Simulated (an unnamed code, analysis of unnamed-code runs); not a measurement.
**NbInO4 (P2/c), nudged elastic band: V_O hop (2.8 Å) (q = +2)**

Wanted: path and barrier of a jump of O in NbInO4 (P2/c) at charge +2. The case: V_O hop (2.8 Å), in a cell of 96 host atoms with 1 O taken out.

Main program and level: unnamed code; plane-wave PAW DFT, PBEsol; nudged elastic band between two relaxed defect structures at fixed charge in a uniform background.

**1. The starting structure**

The cell holds 95 atoms: 16 Nb, 16 In and 63 O. Cell: a = 9.698 Å, b = 11.594 Å, c = 10.287 Å, α = 90.0°, β = 91.0°, γ = 90.0°. It derives from NbInO4 (space group P2/c). Nearest the centre at fractional (0.500, 0.449, 0.625): O68 at 1.41 Å, Nb85 at 1.62 Å, O46 at 2.26 Å, O83 at 2.27 Å, Nb60 at 2.61 Å, Nb48 at 2.61 Å, In16 at 2.73 Å, O19 at 2.73 Å. The cell carries charge +2.

The cell's shortest repeat is 9.7 Å.

**2. Relaxation of the start point, charge +2**

The ends come first: from an unrelaxed start the top is counted from too high an energy, and the barrier comes out too low. Small random displacements break the symmetry of the ideal sites, so that the defect can distort if it gains by it. The charge of +2 is set by the electron count, and a uniform background keeps the cell neutral.

qp2_c96k1s.start/input.yaml reads:

```yaml
crystal:
  lattice:
    - [9.69780224, 0.0, -0.01192248]
    - [0.0, 11.59353933, 0.0]
    - [-0.16742999, 0.0, 10.28562058]
  atoms:
    - { symbol: Nb, position: [0.0, 0.41172403, 0.375] }
    - { symbol: Nb, position: [0.0, 0.08827597, 0.125] }
    - { symbol: In, position: [0.25, 0.15971678, 0.375] }
[... 3 atom lines left out ...]
    - { symbol: O, position: [0.37022589, 0.30967797, 0.29956497] }
    - { symbol: O, position: [0.12977411, 0.30967797, 0.45043503] }
[... 1 atom line left out ...]
    - { symbol: O, position: [0.39280482, 0.44899912, 0.03121477] }
[... 4 atom lines left out ...]
    - { symbol: In, position: [0.25, 0.15971678, 0.875] }
    - { symbol: In, position: [0.25, 0.34028322, 0.625] }
    - { symbol: O, position: [0.12977411, 0.19032203, 0.70043503] }
    - { symbol: O, position: [0.37022589, 0.19032203, 0.54956497] }
    - { symbol: O, position: [0.37022589, 0.30967797, 0.79956497] }
[... 1 atom line left out ...]
    - { symbol: O, position: [0.10719518, 0.44899912, 0.71878523] }
    - { symbol: O, position: [0.39280482, 0.05100088, 0.78121477] }
[... 3 atom lines left out ...]
    - { symbol: In, position: [0.25, 0.65971678, 0.375] }
[... 7 atom lines left out ...]
    - { symbol: O, position: [0.39280482, 0.55100088, 0.28121477] }
    - { symbol: O, position: [0.10719518, 0.55100088, 0.46878523] }
[... 1 atom line left out ...]
    - { symbol: Nb, position: [0.0, 0.58827597, 0.625] }
    - { symbol: In, position: [0.25, 0.65971678, 0.875] }
    - { symbol: In, position: [0.25, 0.84028322, 0.625] }
    - { symbol: O, position: [0.12977411, 0.69032203, 0.70043503] }
    - { symbol: O, position: [0.37022589, 0.69032203, 0.54956497] }
    - { symbol: O, position: [0.37022589, 0.80967797, 0.79956497] }
[... 3 atom lines left out ...]
    - { symbol: O, position: [0.39280482, 0.55100088, 0.78121477] }
[... 1 atom line left out ...]
    - { symbol: Nb, position: [0.5, 0.41172403, 0.375] }
[... 1 atom line left out ...]
    - { symbol: In, position: [0.75, 0.15971678, 0.375] }
[... 4 atom lines left out ...]
    - { symbol: O, position: [0.62977411, 0.30967797, 0.45043503] }
    - { symbol: O, position: [0.60719518, 0.44899912, 0.21878523] }
[... 2 atom lines left out ...]
    - { symbol: O, position: [0.60719518, 0.05100088, 0.46878523] }
    - { symbol: Nb, position: [0.5, 0.41172403, 0.875] }
    - { symbol: Nb, position: [0.5, 0.08827597, 0.625] }
    - { symbol: In, position: [0.75, 0.15971678, 0.875] }
    - { symbol: In, position: [0.75, 0.34028322, 0.625] }
    - { symbol: O, position: [0.62977411, 0.19032203, 0.70043503] }
    - { symbol: O, position: [0.87022589, 0.19032203, 0.54956497] }
    - { symbol: O, position: [0.87022589, 0.30967797, 0.79956497] }
    - { symbol: O, position: [0.62977411, 0.30967797, 0.95043503] }
    - { symbol: O, position: [0.60719518, 0.44899912, 0.71878523] }
    - { symbol: O, position: [0.89280482, 0.44899912, 0.53121477] }
[... 4 atom lines left out ...]
    - { symbol: In, position: [0.75, 0.65971678, 0.375] }
[... 4 atom lines left out ...]
    - { symbol: O, position: [0.62977411, 0.80967797, 0.45043503] }
[... 3 atom lines left out ...]
    - { symbol: O, position: [0.60719518, 0.55100088, 0.46878523] }
[... 1 atom line left out ...]
    - { symbol: Nb, position: [0.5, 0.58827597, 0.625] }
    - { symbol: In, position: [0.75, 0.65971678, 0.875] }
[... 1 atom line left out ...]
    - { symbol: O, position: [0.62977411, 0.69032203, 0.70043503] }
    - { symbol: O, position: [0.87022589, 0.69032203, 0.54956497] }
[... 4 atom lines left out ...]
    - { symbol: O, position: [0.89280482, 0.55100088, 0.78121477] }
    - { symbol: O, position: [0.60719518, 0.55100088, 0.96878523] }
total_charge: 2
basis:
  ecutwfc: 420
  xc_grid: 2
hamiltonian:
  xc: pbesol
kpoints:
  mp_grid: { grid: [1, 1, 1], shift: [0.25, 0.25, 0.25] }
scf:
  occupations: { method: fixed }
  max_iter: 120
output:
  forces: true
relax:
  f_tol: 0.02
  max_steps: 70
  random_displacement: { amplitude: 0.03, seed: 154 }
```

On the command line:

```bash
$ dft run input.yaml --threads 32 --pin off --max-ram 84787MiB --backend cuda --events-out ev --progress --plain --runs-dir out --max-vram 78GiB
```

Numbers of over 12 decimals in the logs are rounded to 6 here.

Output:

```text
[...]
Engine: dft, aarch64-unknown-linux-gnu
[...]
Pseudopotential: Nb, paw, valence charge 13, recommended cutoff 420 eV (normal), Nb.paw
Pseudopotential: In, paw, valence charge 13, recommended cutoff 420 eV (normal), In.paw
Pseudopotential: O, paw, valence charge 6, recommended cutoff 420 eV (normal), O.paw
Functional definition: PBEsol
[...]
Crystal: 95 atoms, lattice volume = 1156.408 Å³
Basis set: ecut = 420 eV, 22643 PW (Γ), exchange–correlation on 144×160×144 points (8 copies of the dense FFT grid, shifted against one another)
Bands: 491, of which v1, the nominal top of the filled ones, is band 396 counted from 1 (395 counted from 0)
[...]
k-points: 1
[...]
Functional: x = pbesol(κ = 0.804, μ = 0.123457), c = pbesol(β = 0.046)
SCF iter   1: F=—  HF=-195742.426606 eV  |F-HF|=—  |Δ(HF+E_count)|=         —  Δρ=1.53e-2  dr2=4.82e0  ethr=1.77e-3  ⟨swp⟩=5.0  Hψ=1501  notcnv=0  defer=92
[...]
SCF iter   2: F=—  HF=-195741.513442 eV  |F-HF|=—  |Δ(HF+E_count)|=   9.13e-1  Δρ=5.71e-3  dr2=1.11e0  ethr=6.09e-4  ⟨swp⟩=4.0  Hψ=864  notcnv=0  defer=93
[...]
SCF 1 converged in 9 iterations: F = -195741.242725 eV  dr2 = 3.44e-6
[...]
relax step   1: F+E_penalty+E_count = -195741.24272453 eV  Δ(F+E_penalty+E_count) = +0.000e0 eV  max|allowed force component| = 3.792e0 eV/Å  Δτ_max = 0.0000 Å  (9 SCF iters, dr2 threshold 1.00e-5 eV, [...]
[...]
SCF iter   1: F=—  HF=-195743.913435 eV  |F-HF|=—  |Δ(HF+E_count)|=         —  Δρ=1.23e-2  dr2=9.89e-1  ethr=1.25e-4  ⟨swp⟩=1.0  Hψ=1581  notcnv=0  defer=91
[...]
SCF iter   2: F=—  HF=-195743.675251 eV  |F-HF|=—  |Δ(HF+E_count)|=   2.38e-1  Δρ=5.58e-3  dr2=1.71e-1  ethr=1.25e-4  ⟨swp⟩=3.0  Hψ=800  notcnv=0  defer=93
[...]
SCF 7 converged in 7 iterations: F = -195744.275295 eV  dr2 = 5.25e-8
[...]
SCF converged after 7 iterations
[...]
```

Run time: 5.4 s. Hardware: 1 × NVIDIA GB200 with 32 threads of Arm Neoverse V2, shared host; peak memory 1.4 GiB; 21 s of CPU time.

Step by step:

```tsv
step	energy less that of the first step (eV)	largest force component (eV/Å)
1	0.0000	3.7916
2	-2.3938	1.2064
3	-2.9289	0.7462
4	-2.9974	0.2175
5	-3.0165	0.1484
6	-3.0307	0.0431
7	-3.0326	0.0147
```

The atoms that moved most (Å, from the sites as typed, ahead of the random displacement, the mean shift of all atoms taken out):

```tsv
atom	dx	dy	dz	length
Nb48	0.203	0.007	-0.268	0.336
O83	-0.283	-0.132	0.043	0.315
In16	-0.194	-0.181	0.119	0.290
O56	0.131	-0.029	-0.152	0.203
Nb85	0.060	0.126	0.134	0.193
In51	0.113	-0.109	-0.072	0.173
O17	-0.050	-0.092	0.110	0.152
O68	-0.098	0.002	-0.088	0.131
```

Neighbours of O68 at the end:

```tsv
atom	distance (Å)
Nb60	2.009
Nb85	2.079
In63	2.143
O46	2.453
O83	2.660
O95	2.846
O88	2.912
O19	2.913
O67	2.930
```

Numbers from this step:

```
free energy                                                                                       : -195744.2753 eV
r.m.s. move of the farther half of the atoms                                                      : 0.04348 Å
largest move from the ideal geometry of this structure, a common shift of the far atoms taken out : 0.3401 Å
```

The relaxation gained 3.033 eV and ended with a largest force component of 0.015 eV/Å.

**3. Relaxation of the end point, charge +2**

The end point is relaxed in the same cell and settings, so that the two energies compare. Atoms more than 3.2 Å from the middle of the hop start where the first relaxation left them, the nearer ones on or close to their ideal places, with small random displacements.

qp2_c96k1s.end/input.yaml reads:

```yaml
crystal:
  lattice:
    - [9.69780224, 0.0, -0.01192248]
    - [0.0, 11.59353933, 0.0]
    - [-0.16742999, 0.0, 10.28562058]
  atoms:
    - { symbol: Nb, position: [-0.00190249, 0.41232917, 0.37507547] }
    - { symbol: Nb, position: [0.00191976, 0.08711883, 0.1259716] }
[... 13 atom lines left out ...]
    - { symbol: In, position: [0.25, 0.34028322, 0.625] }
[... 2 atom lines left out ...]
    - { symbol: O, position: [0.37022589, 0.30967797, 0.79956497] }
[... 21 atom lines left out ...]
    - { symbol: O, position: [0.37022589, 0.69032203, 0.54956497] }
[... 4 atom lines left out ...]
    - { symbol: O, position: [0.39280482, 0.55100088, 0.78121477] }
[... 1 atom line left out ...]
    - { symbol: Nb, position: [0.5, 0.41172403, 0.375] }
[... 6 atom lines left out ...]
    - { symbol: O, position: [0.62977411, 0.30967797, 0.45043503] }
[... 4 atom lines left out ...]
    - { symbol: Nb, position: [0.5, 0.41172403, 0.875] }
[... 2 atom lines left out ...]
    - { symbol: In, position: [0.75, 0.34028322, 0.625] }
[... 4 atom lines left out ...]
    - { symbol: O, position: [0.391942, 0.448574, 0.531666] }
[... 14 atom lines left out ...]
    - { symbol: O, position: [0.60719518, 0.55100088, 0.46878523] }
[... 1 atom line left out ...]
    - { symbol: Nb, position: [0.5, 0.58827597, 0.625] }
[... 2 atom lines left out ...]
    - { symbol: O, position: [0.62977411, 0.69032203, 0.70043503] }
[... 6 atom lines left out ...]
    - { symbol: O, position: [0.60280289, 0.55376705, 0.96025423] }
total_charge: 2
basis:
  ecutwfc: 420
  xc_grid: 2
hamiltonian:
  xc: pbesol
kpoints:
  mp_grid: { grid: [1, 1, 1], shift: [0.25, 0.25, 0.25] }
scf:
  occupations: { method: fixed }
  max_iter: 120
output:
  forces: true
relax:
  f_tol: 0.02
  max_steps: 70
  random_displacement: { amplitude: 0.01, seed: 154 }
```

Output:

```text
[...]
Crystal: 95 atoms, lattice volume = 1156.408 Å³
Basis set: ecut = 420 eV, 22643 PW (Γ), exchange–correlation on 144×160×144 points (8 copies of the dense FFT grid, shifted against one another)
Bands: 491, of which v1, the nominal top of the filled ones, is band 396 counted from 1 (395 counted from 0)
[...]
k-points: 1
[...]
SCF iter   1: F=—  HF=-195742.363771 eV  |F-HF|=—  |Δ(HF+E_count)|=         —  Δρ=1.52e-2  dr2=4.34e0  ethr=1.77e-3  ⟨swp⟩=5.0  Hψ=1506  notcnv=0  defer=92
[...]
SCF iter   2: F=—  HF=-195741.547008 eV  |F-HF|=—  |Δ(HF+E_count)|=   8.17e-1  Δρ=5.55e-3  dr2=9.46e-1  ethr=5.48e-4  ⟨swp⟩=3.0  Hψ=640  notcnv=0  defer=93
[...]
SCF 1 converged in 9 iterations: F = -195741.322357 eV  dr2 = 3.09e-6
[...]
relax step   1: F+E_penalty+E_count = -195741.32235691 eV  Δ(F+E_penalty+E_count) = +0.000e0 eV  max|allowed force component| = 4.085e0 eV/Å  Δτ_max = 0.0000 Å  (9 SCF iters, dr2 threshold 1.00e-5 eV, [...]
[...]
SCF 7 converged in 7 iterations: F = -195744.278052 eV  dr2 = 4.44e-8
[...]
SCF converged after 7 iterations
[...]
```

The job ended after 5.6 s (1 × NVIDIA GB200 with 32 threads; peak memory 1.4 GiB; 21 s of CPU time).

Step by step:

```tsv
step	energy less that of the first step (eV)	largest force component (eV/Å)
1	0.0000	4.0855
2	-2.2985	1.0618
3	-2.8344	0.5851
4	-2.8776	0.7691
5	-2.9482	0.1314
6	-2.9542	0.0538
7	-2.9557	0.0123
```

The atoms that moved most (Å, from the sites as typed, ahead of the random displacement):

```tsv
atom	dx	dy	dz	length
Nb60	-0.202	0.006	0.265	0.334
O46	0.284	-0.132	-0.045	0.316
In63	0.193	-0.181	-0.121	0.291
O56	-0.136	0.045	0.164	0.218
O10	-0.133	-0.040	0.163	0.215
Nb85	-0.061	0.128	-0.136	0.196
Nb73	0.043	0.003	0.187	0.192
In51	-0.104	0.126	0.064	0.175
```

Neighbours of O68 at the end:

```tsv
atom	distance (Å)
Nb48	2.008
Nb85	2.081
In16	2.143
O83	2.454
O46	2.661
O34	2.844
O41	2.912
O55	2.914
O7	2.930
```

This step gave:

- free energy: -195744.2781 eV
- r.m.s. move of the farther half of the atoms: 0.04343 Å
- largest move from the ideal geometry of this structure, a common shift of the far atoms taken out: 0.3386 Å

The relaxation gained 2.956 eV and ended with a largest force component of 0.012 eV/Å. The end lies 0.003 eV below the start.

(Part 1 of 2 ends here.)

[Logs are printed without paths, hosts, clocks, repeated set-up lines and the standing remarks that a program may print on its own settings, such as how far it seeks lower states.]

[Hosts, paths, dates, database ids (printed as entryN), source tags and the programs' standing remarks are cut or masked in the printed files.]
